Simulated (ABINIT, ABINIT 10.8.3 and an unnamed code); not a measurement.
# MgZrF6 (Fm-3m): one GW calculation in two programs

Aim: repeat a many-body step on MgZrF6 (Fm-3m) in a second program.

Program: ABINIT 10.8.3 and the unnamed code. Level of theory: LDA and many-body steps on it, plane waves. Results are calculated unless marked as measured.

## (1) Starting point

Symmetry: Fm-3m, No. 225, cubic system. Conventional cell: a = 7.976 Å, b = 7.976 Å, c = 7.976 Å, α = 90.00°, β = 90.00°, γ = 90.00°. Nearest to Mg lie 6 F at 1.98 Å. Zr has 6 F at 2.01 Å nearest. Nearest to F lie 1 Mg at 1.98 Å and 1 Zr at 2.01 Å. Farther neighbours and most contacts between anions are not listed.

The cell and positions are those that the Materials Project relaxed with its own functionals (PBE, PBE+U or r2SCAN), kept fixed.

## (2) Empty states on the mesh, 2×2×2 mesh, 260 bands

This step: ABINIT 10.8.3; DFT, LDA, plane waves, norm-conserving pseudopotentials.

The sums over transitions need many empty states on a uniform mesh; this step solves for them.

The input, run.abi:

```
acell 3*1.0 Angstrom
rprim 
  0.000000000000 3.988016550000 3.988016550000
  3.988016550000 0.000000000000 3.988016550000
  3.988016550000 3.988016550000 -0.000000000000
ntypat 3
znucl 12 40 9
natom 8
typat 1 2 3 3 3 3 3 3
xred 
  0.500000000000 0.500000000000 0.500000000000
  0.000000000000 0.000000000000 0.000000000000
  0.747623080000 0.252376920000 0.252376920000
  0.252376920000 0.747623080000 0.747623080000
  0.252376920000 0.747623080000 0.252376920000
  0.747623080000 0.252376920000 0.747623080000
  0.252376920000 0.252376920000 0.747623080000
  0.747623080000 0.747623080000 0.252376920000
pp_dirpath "pseudos"
pseudos "Mg.upf, Zr.upf, F.upf"
ecut 38
ngkpt 2 2 2
nshiftk 1
shiftk 0 0 0
kptopt 1
chksymbreak 0
iscf -2
irdden 1
istwfk *1
nband 260
nbdbuf 22
tolwfr 1e-09
nstep 60
prtvol 0
indata_prefix "in"
outdata_prefix "out"
tmpdata_prefix "tmp"
```

Command:

```console
$ OMP_NUM_THREADS=1 mpirun -n 4 abinit run.abi > log
```

Numbers of over 12 decimals in the logs are rounded to 6 here.

The log of the run:

```text
.Version 10.8.3 of ABINIT. v10.8.2 released Aug 2026.

 Symmetries : space group Fm -3 m (#225); Bravais cF (face-center cubic)
[... echo of the input left out ...]
== DATASET  1 ==================================================================
-   mpi_nproc: 4, omp_nthreads: 1 (-1 if OMP is not activated)
-    --> not optimal distribution: autoparal keyword recommended in input file <--

--- !DatasetInfo
iteration_state: {dtset: 1, }
dimensions: {natom: 8, nkpt: 3, mband: 260, nsppol: 1, nspinor: 1, nspden: 1, mpw: 9608, }
cutoff_energies: {ecut:  38.0, pawecutdg:  -1.0, }
[...]
2.87466    2.92131    2.92131    2.92131    2.92722    2.95309    2.95309    2.95314
   2.96211    2.96215    2.96456    2.96458    2.96463    2.96646    2.96647    2.96664
   2.99227    2.99524    3.00177    3.00371
 prteigrs : prtvol=0 or 1, do not print more k-points.

== END DATASET(S) ==============================================================
================================================================================

 -outvars: echo values of variables after computation  --------
            nband         260
             nkpt           3
          spgroup         225
 [... the other variables as echoed above ...]

 Calculation completed.
```

Run time: 2.3 min. Hardware: 4 MPI ranks of Arm Neoverse V1, shared host; peak memory 0.48 GiB; 9.1 min of CPU time.

This step gave:

- gap: 6.824 eV
- k of the valence top: 0, 0, 0
- k of the conduction bottom: 0, 0, 0
- least direct gap: 6.824 eV
- k points computed: 3
- lowest point of the top converged band, above the valence top: 79.3111 eV

On this mesh the gap is 6.824 eV.

The density comes from a self-consistent run that is not shown.

## (3) Screening, 2×2×2 mesh, 116 bands, screening to 114.3 eV

The RPA dielectric matrix is built and inverted for each q.

This step: RPA screening on LDA, plane waves, norm-conserving pseudopotentials.

Edit run.abi of step 2 so:

```diff
@@ -26,10 +26,11 @@
 chksymbreak 0
-iscf -2
-irdden 1
 istwfk *1
-nband 260
-nbdbuf 22
-tolwfr 1e-09
-nstep 60
-prtvol 0
+occopt 1
+irdwfk 1
+optdriver 3
+nband 116
+ecuteps 4.2
+inclvkb 2
+awtr 1
+symchi 1
 indata_prefix "in"
```

The log of the run:

```text
.Version 10.8.3 of ABINIT. v10.8.2 released Aug 2026.

 Symmetries : space group Fm -3 m (#225); Bravais cF (face-center cubic)
[... echo of the input left out ...]
== DATASET  1 ==================================================================
-   mpi_nproc: 4, omp_nthreads: 1 (-1 if OMP is not activated)

--- !DatasetInfo
iteration_state: {dtset: 1, }
dimensions: {natom: 8, nkpt: 3, mband: 116, nsppol: 1, nspinor: 1, nspden: 1, mpw: 9608, }
cutoff_energies: {ecut:  38.0, pawecutdg:  -1.0, }
electrons: {nelect:   6.40000000E+01, charge:   0.00000000E+00, occopt:   1.00000000E+00, tsmear:   1.00000000E-02, }

 SCREENING: Calculation of the susceptibility and dielectric matrices

 Based on a program developped by R.W. Godby, V. Olevano, G. Onida, and L. Reining.
 Incorporated in ABINIT by V. Olevano, G.-M. Rignanese, and M. Torrent.
.Using double precision arithmetic ; gwpc =  8

[... cell and pseudopotentials left out ...]
--------------------------------------------------------------------------------

 ==== K-mesh for the wavefunctions ====
 Number of points in the irreducible wedge :     3
[... list of points left out ...]
 Together with 48 symmetry operations and time-reversal symmetry
 yields     8 points in the full Brillouin Zone.

 ==== Q-mesh for the screening function ====
 Number of points in the irreducible wedge :     3
[... list of points left out ...]
 Together with 48 symmetry operations and time-reversal symmetry
 yields     8 points in the full Brillouin Zone.

 setmesh: FFT mesh size selected  =    40x   40x   40
          total number of points  =        64000

 vcoul_init : cutoff-mode = AUXILIARY_FUNCTION
 q-points for optical limit:   1
     1)      0.000010    0.000020    0.000030

- screening: taking advantage of time-reversal symmetry
- Maximum band index for partially occupied states nbvw = 32
- Remaining bands to be divided among processors   nbcw = 84
- Number of bands treated by each node ~21

 Number of electrons calculated from density =   64.0000; Expected =   64.0000
 average of density, n =  0.074762
 r_s =    1.4726
 omega_plasma =   26.3753 [eV]

 calculating chi0 at frequencies [eV] :
  1    0.000000E+00    0.000000E+00
  2    0.000000E+00    2.637527E+01

--------------------------------------------------------------------------------
  q-point number  1        q = ( 0.000000, 0.000000, 0.000000) [r.l.u.]
--------------------------------------------------------------------------------
[... chi0 elements left out ...]
 For q-point:  0.000010 0.000020 0.000030
  dielectric constant =   1.9954
  dielectric constant without local fields =   2.2021

  Average fulfillment of the sum rule on Im[epsilon] for q-point    1 :     37.74  [%]
[... wings left out ...]
  q-point number  2        q = ( 0.500000, 0.000000, 0.000000) [r.l.u.]
--------------------------------------------------------------------------------
[... chi0 elements left out ...]
  Average fulfillment of the sum rule on Im[epsilon] for q-point    2 :     43.44  [%]

 [... 1 further q-points ...]
```

It took 27 s on 4 MPI ranks; peak memory 1.5 GiB.

Numbers from this step:

| Item | Value |
| --- | --- |
| ε∞ with local fields, on this mesh, along the program's q direction | 1.995 |
| the same without local fields | 2.202 |
| plasma frequency | 26.38 eV |
| plane waves in the screening matrix | 339 |

Local fields lower ε∞ by 9 %. On a Γ-centred mesh this coarse the value itself is usually too large, while a short band sum pulls it down.

## (4) ABINIT, norm-conserving, Godby-Needs plasmon pole

The self-energy is evaluated for the states that the input lists, and the levels follow from it, in one-shot runs by the linearised quasiparticle equation.

This step: G0W0 on LDA, plane waves, norm-conserving pseudopotentials.

Edit run.abi of step 3 so:

```diff
@@ -29,8 +29,15 @@
 irdwfk 1
-optdriver 3
+optdriver 4
 nband 116
+gwcalctyp 0
+ecutsigx 38
+symsigma 1
+nkptgw 1
+kptgw 
+  0.0000000000 0.0000000000 0.0000000000
+bdgw 
+  30 35
 ecuteps 4.2
-inclvkb 2
-awtr 1
-symchi 1
+irdscr 1
+ppmodel 1
 indata_prefix "in"
```

The log of the run:

```text
.Version 10.8.3 of ABINIT. v10.8.2 released Aug 2026.

 Symmetries : space group Fm -3 m (#225); Bravais cF (face-center cubic)
[... echo of the input left out ...]
== DATASET  1 ==================================================================
-   mpi_nproc: 4, omp_nthreads: 1 (-1 if OMP is not activated)

--- !DatasetInfo
iteration_state: {dtset: 1, }
dimensions: {natom: 8, nkpt: 3, mband: 116, nsppol: 1, nspinor: 1, nspden: 1, mpw: 9608, }
cutoff_energies: {ecut:  38.0, pawecutdg:  -1.0, }
electrons: {nelect:   6.40000000E+01, charge:   0.00000000E+00, occopt:   1.00000000E+00, tsmear:   1.00000000E-02, }

 SIGMA: Calculation of the GW corrections

 Based on a program developped by R.W. Godby, V. Olevano, G. Onida, and L. Reining.
 Incorporated in ABINIT by V. Olevano, G.-M. Rignanese, and M. Torrent.
.Using double precision arithmetic ; gwpc =  8

[... cell and pseudopotentials left out ...]
--------------------------------------------------------------------------------

 ==== K-mesh for the wavefunctions ====
 Number of points in the irreducible wedge :     3
[... list of points left out ...]
 Together with 48 symmetry operations and time-reversal symmetry
 yields     8 points in the full Brillouin Zone.

 ==== Q-mesh for screening function ====
 Number of points in the irreducible wedge :     3
[... list of points left out ...]
 Together with 48 symmetry operations and time-reversal symmetry
 yields     8 points in the full Brillouin Zone.

 vcoul_init : cutoff-mode = AUXILIARY_FUNCTION
 q-points for optical limit:   1
     1)      0.000010    0.000020    0.000030
 setmesh: FFT mesh size selected  =    60x   60x   60
          total number of points  =       216000

 Number of electrons calculated from density =   64.0000; Expected =   64.0000
 average of density, n =  0.074762
 r_s =    1.4726
 omega_plasma =   26.3753 [eV]

 === KS Band Gaps ===
  >>>> For spin  1
   Minimum direct gap =   6.8236 [eV], located at k-point      :   0.0000  0.0000  0.0000
   Fundamental gap    =   6.8236 [eV], Top of valence bands at :   0.0000  0.0000  0.0000
                                       Bottom of conduction at :   0.0000  0.0000  0.0000
 SIGMA fundamental parameters:
 PLASMON POLE MODEL  1
 number of plane-waves for SigmaX                 9577
 number of plane-waves for SigmaC and W            339
 number of plane-waves for wavefunctions          9577
 number of bands                                   116
 number of independent spin polarizations            1
 number of spinorial components                      1
 number of k-points in IBZ                           3
 number of q-points in IBZ                           3
 number of symmetry operations                      48
 number of k-points in BZ                            8
 number of q-points in BZ                            8
 number of frequencies for dSigma/dE                 9
 frequency step for dSigma/dE [eV]                0.25
 number of omega for Sigma on real axis              0
 max omega for Sigma on real axis  [eV]           0.00
 zcut for avoiding poles [eV]                     0.10

 EPSILON^-1 parameters (SCR file):
 dimension of the eps^-1 matrix on file            339
 dimension of the eps^-1 matrix used               339
 number of plane-waves for wavefunctions          9577
 number of bands                                   116
 number of q-points in IBZ                           3
 number of frequencies                               2
 number of real frequencies                          1
 number of imag frequencies                          1

 matrix elements of self-energy operator (all in [eV])

 Perturbative Calculation

--- !SelfEnergy_ee
iteration_state: {dtset: 1, }
kpoint     : [   0.000,    0.000,    0.000, ]
spin       : 1
KS_gap     :    6.824
QP_gap     :   11.915
Delta_QP_KS:    5.091
data: !SigmaeeData |
     Band     E0 <VxcDFT>   SigX SigC(E0)      Z dSigC/dE  Sig(E)    E-E0       E
       30  -2.402 -22.743 -30.118   5.174   0.807  -0.239 -24.519  -1.776  -4.178
       31  -2.402 -22.743 -30.118   5.174   0.807  -0.239 -24.519  -1.776  -4.178
       32  -2.402 -22.743 -30.118   5.174   0.807  -0.239 -24.519  -1.776  -4.178
       33   4.421 -16.374  -9.744  -2.766   0.858  -0.166 -13.059   3.315   7.737
       34   4.421 -16.374  -9.744  -2.766   0.858  -0.166 -13.059   3.315   7.737
       35   4.421 -16.374  -9.744  -2.766   0.858  -0.166 -13.059   3.315   7.737

== END DATASET(S) ==============================================================
================================================================================

 -outvars: echo values of variables after computation  --------
           etotal      0.0000000000E+00
            nband         116
             nkpt           3
          spgroup         225
 [... the other variables as echoed above ...]

 Calculation completed.
```

Elapsed: 7.2 s, on 4 MPI ranks; peak memory 1.1 GiB; 28 s of CPU time.

This step gave:

* G0W0 gap on the points computed: 11.91 eV
* starting gap on the mesh: 6.824 eV
* k of the valence top: 0, 0, 0
* k of the conduction bottom: 0, 0, 0
* Z at the valence top: 0.807
* Z at the conduction bottom: 0.858
* least direct G0W0 gap on the computed points: 11.91 eV

The gap on the mesh goes from 6.82 eV to 11.91 eV, a correction of +5.09 eV.

## (5) Screening, 2×2×2 mesh, 116 bands, screening to 114.3 eV

This step: RPA screening on LDA, plane waves, norm-conserving pseudopotentials.

Edit run.abi of step 4 so:

```diff
@@ -29,15 +29,14 @@
 irdwfk 1
-optdriver 4
+optdriver 3
 nband 116
-gwcalctyp 0
-ecutsigx 38
-symsigma 1
-nkptgw 1
-kptgw 
-  0.0000000000 0.0000000000 0.0000000000
-bdgw 
-  30 35
 ecuteps 4.2
-irdscr 1
-ppmodel 1
+inclvkb 2
+awtr 1
+symchi 1
+gwcalctyp 2
+nfreqre 16
+freqremax 40 eV
+nfreqim 8
+spmeth 1
+nomegasf 120
 indata_prefix "in"
```

The log of the run:

```text
.Version 10.8.3 of ABINIT. v10.8.2 released Aug 2026.

 Symmetries : space group Fm -3 m (#225); Bravais cF (face-center cubic)
[... echo of the input left out ...]
== DATASET  1 ==================================================================
-   mpi_nproc: 4, omp_nthreads: 1 (-1 if OMP is not activated)

--- !DatasetInfo
iteration_state: {dtset: 1, }
dimensions: {natom: 8, nkpt: 3, mband: 116, nsppol: 1, nspinor: 1, nspden: 1, mpw: 9608, }
cutoff_energies: {ecut:  38.0, pawecutdg:  -1.0, }
electrons: {nelect:   6.40000000E+01, charge:   0.00000000E+00, occopt:   1.00000000E+00, tsmear:   1.00000000E-02, }

 SCREENING: Calculation of the susceptibility and dielectric matrices

 Based on a program developped by R.W. Godby, V. Olevano, G. Onida, and L. Reining.
 Incorporated in ABINIT by V. Olevano, G.-M. Rignanese, and M. Torrent.
.Using double precision arithmetic ; gwpc =  8

[... cell and pseudopotentials left out ...]
--------------------------------------------------------------------------------

 ==== K-mesh for the wavefunctions ====
 Number of points in the irreducible wedge :     3
[... list of points left out ...]
 Together with 48 symmetry operations and time-reversal symmetry
 yields     8 points in the full Brillouin Zone.

 ==== Q-mesh for the screening function ====
 Number of points in the irreducible wedge :     3
[... list of points left out ...]
 Together with 48 symmetry operations and time-reversal symmetry
 yields     8 points in the full Brillouin Zone.

 setmesh: FFT mesh size selected  =    40x   40x   40
          total number of points  =        64000

 vcoul_init : cutoff-mode = AUXILIARY_FUNCTION
 q-points for optical limit:   1
     1)      0.000010    0.000020    0.000030

- screening: taking advantage of time-reversal symmetry
- Maximum band index for partially occupied states nbvw = 32
- Remaining bands to be divided among processors   nbcw = 84
- Number of bands treated by each node ~21

 Number of electrons calculated from density =   64.0000; Expected =   64.0000
 average of density, n =  0.074762
 r_s =    1.4726
 omega_plasma =   26.3753 [eV]

 calculating chi0 at frequencies [eV] :
  1    0.000000E+00    0.000000E+00
  2    2.666667E+00    0.000000E+00
  3    5.333333E+00    0.000000E+00
[...]
23    0.000000E+00    6.717321E+01
 24    0.000000E+00    9.458062E+01

--------------------------------------------------------------------------------
  q-point number  1        q = ( 0.000000, 0.000000, 0.000000) [r.l.u.]
--------------------------------------------------------------------------------
[... chi0 elements left out ...]
  [... further frequencies ...]

 No. of calculated frequencies >  15, stop printing
 For q-point:  0.000010 0.000020 0.000030
  dielectric constant =   1.9977
  dielectric constant without local fields =   2.2053

  Average fulfillment of the sum rule on Im[epsilon] for q-point    1 :     37.74  [%]
[... wings left out ...]
  q-point number  2        q = ( 0.500000, 0.000000, 0.000000) [r.l.u.]
--------------------------------------------------------------------------------
[... chi0 elements left out ...]
  [... further frequencies ...]

 No. of calculated frequencies >  15, stop printing
  Average fulfillment of the sum rule on Im[epsilon] for q-point    2 :     43.44  [%]

 [... 1 further q-points ...]
```

Run time: 34 s. Hardware: 4 MPI ranks; peak memory 2.2 GiB.

Numbers from this step:

| Item | Value |
| --- | --- |
| ε∞ with local fields, on this mesh, along the program's q direction | 1.998 |
| the same without local fields | 2.205 |
| plasma frequency | 26.38 eV |
| plane waves in the screening matrix | 339 |

(Continued in part 2 of 2.)

[Paths, hosts, dates, memory and timing lines, banners, echoed tables and standing remarks are left out of the program output.]

[Logs are printed without paths, hosts, clocks, repeated set-up lines and the standing remarks that a program may print on its own settings, such as how far it seeks lower states.]

[Runs of the session that timed out or met a known fault of the program may be left out.]

[Hosts, paths, dates, database ids (printed as entryN), source tags and the programs' standing remarks are cut or masked in the printed files.]

[G0W0 gaps are taken among the corrected bands and points alone; a level outside them can change the order at an edge.]

[Where the unnamed code stands beside ABINIT at settings called matched, ABINIT's density can come from a denser mesh and the files from another edition; pairs whose starting gaps differed by over 0.03 eV were left out, so agreement reads better than it is.]
